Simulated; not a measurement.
# Te2Pd (layers cut from the bulk crystal): the gap up the ladder of methods, part 2 of 2

What gap does each level of theory give for Te2Pd (layers cut from the bulk crystal), and in what time?

Density functionals, hybrids and G0W0, plane waves, PAW. Known limits of the many-body steps: finite bands, screening cutoff and k mesh; no spin-orbit coupling in G0W0; no spin polarisation; screening cutoff under 40 eV in some runs.

So far. Step 4 (HSE06 on the 3×3×1 mesh): Over mesh and listed points the gap is 0.469 eV, from k = Γ to k = (0.233, 0.233, 0.000). The least direct gap found is 0.945 eV, at k = (0.200, 0.000, 0.000). On the 3×3×1 mesh alone the same run gives 0.848 eV, so that mesh misses an edge of HSE06: 0.848 − 0.469 = +0.379 eV. HSE06 against PBE: 0.469 − 0.176 = +0.293 eV. The runs also differ in mesh (6×6×1 and 3×3×1) and occupations, so how much of this comes from the functional alone is not known.

In doubt: masses and optical values from hybrid runs of this build are listed as unsure (step 6), which bears on the screening that GW takes from such a start.

## Step 6: G0W0@HSE06, 6×6×1 mesh, 217 empty bands, screening to 39 eV

This step: G0W0 on HSE06, plane waves, PAW.

The input, input.yaml:

```yaml
crystal:
  lattice:
    - [3.9732966514, 0.0, 0.0]
    - [-1.9866483257, 3.4409758369, 0.0]
    - [0.0, 0.0, 28.8]
  atoms:
    - { symbol: Te, position: [0.6666666667, 0.3333333333, 0.4514001764] }
    - { symbol: Pd, position: [0.0, 0.0, 0.5] }
    - { symbol: Te, position: [0.3333333333, 0.6666666667, 0.5485998236] }
  periodic: [true, true, false]
kpoints:
  mp_grid: { grid: [6, 6, 1] }
hamiltonian:
  xc: hse06
scf:
  occupations: { method: fixed }
gw:
  n_empty_bands: 217
  ecut_chi: 39
  qp_bands: [v2, c2]
  qp_kpoints: band_edges
  screening: { model: contour_deformation }
```

The run is started by

```bash
$ dft run input.yaml --threads 4 --pin off --max-ram 17510MiB --backend cpu --events-out ev --progress --plain --runs-dir out
```

Numbers of over 12 decimals in the logs are rounded to 6 here.

Output:

```text
[...]
Crystal: 3 atoms, lattice volume = 393.754 Å³
Basis set: ecut = 420 eV, 7789 PW (Γ)
Bands: 30, of which v1, the nominal top of the filled ones, is band 25 counted from 1 (24 counted from 0)
Symmetry: 12 space group operations
[...]
k-points: 7 of 36
[...]
SCF iter   1: F=—  HF=-20933.465463 eV  |F-HF|=—  |Δ(HF+E_count)|=         —  Δρ=2.85e-3  dr2=4.64e-2  ethr=1.77e-3  ⟨swp⟩=15.1  Hψ=1045  notcnv=0
[...]
1    26     -4.1063   -15.3322    -1.9967   -17.9570  0.6993    -3.4433    -3.4782  root
     1    27     -2.9268   -15.1219    -2.5218   -18.2504  0.6727    -2.2946    -2.3201  root
[...]
6    24     -7.4872   -22.3269     3.0843   -19.8721  0.6596    -6.8819    -6.8575  root
     6    25     -7.4872   -22.3269     3.0843   -19.8721  0.6596    -6.8819    -6.8575  root
     6    26     -3.9813   -14.1398    -2.3921   -17.0817  0.6872    -3.4019    -3.4315  root
     6    27     -3.9813   -14.1398    -2.3921   -17.0817  0.6872    -3.4019    -3.4315  root
[key lines of the parts left out:]
Free energy (F): -20944.843676 eV
Fermi energy:    -4.814143 eV
```

Elapsed: 6.2 min, on 4 threads of Arm Neoverse V1, shared host; peak memory 10 GiB; 23 min of CPU time.

Numbers from this step:

| Item | Value |
| --- | --- |
| bands summed | 242 |
| plane waves in the screening matrix | 209 |
| G0W0 gap over the corrected points | 0.9934 eV |
| k of the valence top | 0, 0, 0 |
| k of the conduction bottom | 0, 0.1667, 0 |
| starting gap on the mesh | 0.7078 eV |
| Z at the valence top | 0.7004 |
| Z at the conduction bottom | 0.6993 |
| least direct G0W0 gap over the corrected points | 1.461 eV |

Over all 7 irreducible mesh points the G0W0 gap is 0.993 eV, from k = Γ to k = (0.000, 0.167, 0.000). The HSE06 gap of this run on the mesh is 0.708 eV. The two states that bound the G0W0 gap lie that far apart at the start, so the correction of the gap is 0.993 − 0.708 = +0.285 eV. G0W0@HSE06 against G0W0@PBE with 493 bands: 0.993 − 0.831 = +0.162 eV. The runs also differ in empty bands (468 and 217) and screening cutoff (eV) (65.0 and 39), so how much of this comes from the start alone is not known.

## Step 7: The ladder

Each gap is the least one over the points named; times are wall times on shared hosts, not benchmarks. A G0W0 time includes the run's own self-consistent start. Runs with listed points see these and the mesh alone, so an edge that moves elsewhere is missed. Rows marked * are further runs, not shown as steps, whose inputs differ from the G0W0 step on the same start in the columns given; solver thresholds can differ too.

| level | mesh | files, cutoff | bands summed, screening | points | gap (eV) | valence top | conduction bottom | least direct gap (eV) | time |
| --- | --- | --- | --- | --- | --- | --- | --- | --- | --- |
| PBE | 6×6×1 | soft_2 PAW, 420 eV | - | mesh and path | 0.176 | Γ | (0.233, 0.233, 0.000) | 0.652 | 5.6 s |
| PBE+SOC | 6×6×1 | soft_2 PAW, 420 eV | - | mesh and listed points | none | - | - | 0.508 | 20 s |
| HSE06 | 3×3×1 | soft_2 PAW, 420 eV | - | mesh and listed points | 0.469 | Γ | (0.233, 0.233, 0.000) | 0.945 | 55 s |
| G0W0@PBE* | 6×6×1 | soft_2 PAW, 420 eV | 218, 36 eV | all 7 irreducible mesh points | 0.742 | Γ | (0.167, 0.333, 0.000) | 1.169 | 53 s |
| G0W0@PBE | 6×6×1 | soft_2 PAW, 420 eV | 493, 65 eV | all 7 irreducible mesh points | 0.831 | Γ | (0.000, 0.167, 0.000) | 1.237 | 3.8 min |
| G0W0@HSE06 | 6×6×1 | soft_2 PAW, 420 eV | 242, 39 eV | all 7 irreducible mesh points | 0.993 | Γ | (0.000, 0.167, 0.000) | 1.461 | 6.2 min |

## Step 8: What came out

| Quantity | Value |
| --- | --- |
| PBE, over mesh and path | 0.176 eV |
| PBE+SOC, over mesh and listed points | none |
| HSE06, over mesh and listed points | 0.469 eV |
| G0W0@PBE (493 bands, 6×6×1), over all 7 irreducible mesh points | 0.831 eV |
| G0W0@HSE06, over all 7 irreducible mesh points | 0.993 eV |
| known limits | finite bands, screening cutoff and k mesh; no spin-orbit coupling in G0W0; no spin polarisation; screening cutoff under 40 eV in some runs |

**Reading.** The rows run from 0.176 eV (PBE) to 0.993 eV (G0W0@HSE06). They differ in mesh, bands and screening cutoff of G0W0 and the points over which the gap was sought as well as in level, so only pairs that share these are like for like. No two rows share mesh, files, cutoffs and edge points. G0W0@PBE (493 bands, 6×6×1) moves the gap of its own start on the mesh by 0.831 − 0.419 = +0.412 eV, between the same two levels. Over mesh and path, PBE puts the conduction bottom at k = (0.233, 0.233, 0.000), where no G0W0 correction was computed. The G0W0 gap over the whole zone is therefore not known from this run; at its settings it can only be equal to or under the 0.831 eV found, and no correction is carried over from another point. For the start itself the gap is 0.176 eV over mesh and path and 0.419 eV on the mesh of the G0W0 run, in runs that differ in occupations. G0W0@HSE06 moves the gap of its own start on the mesh by 0.993 − 0.708 = +0.285 eV, between the same two levels. Over mesh and listed points, HSE06 puts the conduction bottom at k = (0.233, 0.233, 0.000), where no G0W0 correction was computed. The G0W0 gap over the whole zone is therefore not known from this run; at its settings it can only be equal to or under the 0.993 eV found, and no correction is carried over from another point. For the start itself the gap is 0.469 eV over mesh and listed points and 0.708 eV on the mesh of the G0W0 run, in runs that differ in mesh (3×3×1 and 6×6×1). What spin-orbit coupling does to the G0W0 levels was not computed, so no sum with the G0W0 gap is formed. For G0W0@PBE: from 218 bands and 36 eV to 493 bands and 65 eV the gap moves by 0.831 − 0.742 = +0.089 eV; bands and screening cutoff rise together, so their parts are not told apart. The states that bound the gap change along the series, so no limit is drawn and it is not known. The other G0W0 rows are shown at one basis each (242 bands), so their distance from the limit is not known here. The G0W0 runs are scalar-relativistic. The runs have no spin polarisation, and the cell holds Pd; whether a magnetic state lies lower is not shown here. Where d states form a band edge, one-shot GW is known to depend on its start; the orbital character of the edges was not analysed here. No pair of G0W0 runs that differ in the mesh alone is shown (6×6×1 is a supercell whose nearest images lie 24 Å apart), so the error from the mesh is not known here. G0W0 is shown with one set of atomic data (soft_2 PAW), so the error from the files is not known here. A screening cutoff under 40 eV is crude: G0W0@HSE06 with 242 bands at 39 eV and G0W0@PBE with 218 bands at 36 eV.

[Paths, hosts, dates, memory and timing lines, banners, echoed tables and standing remarks are left out of the program output.]

[Logs are printed without paths, hosts, clocks, repeated set-up lines and the standing remarks that a program may print on its own settings, such as how far it seeks lower states.]

[Runs of the session that timed out or met a known fault of the program may be left out.]

[Cells called generated may have been cut or substituted from an entry of the Crystallography Open Database or the Materials Project.]

[Hosts, paths, dates, database ids (printed as entryN), source tags and the programs' standing remarks are cut or masked in the printed files.]
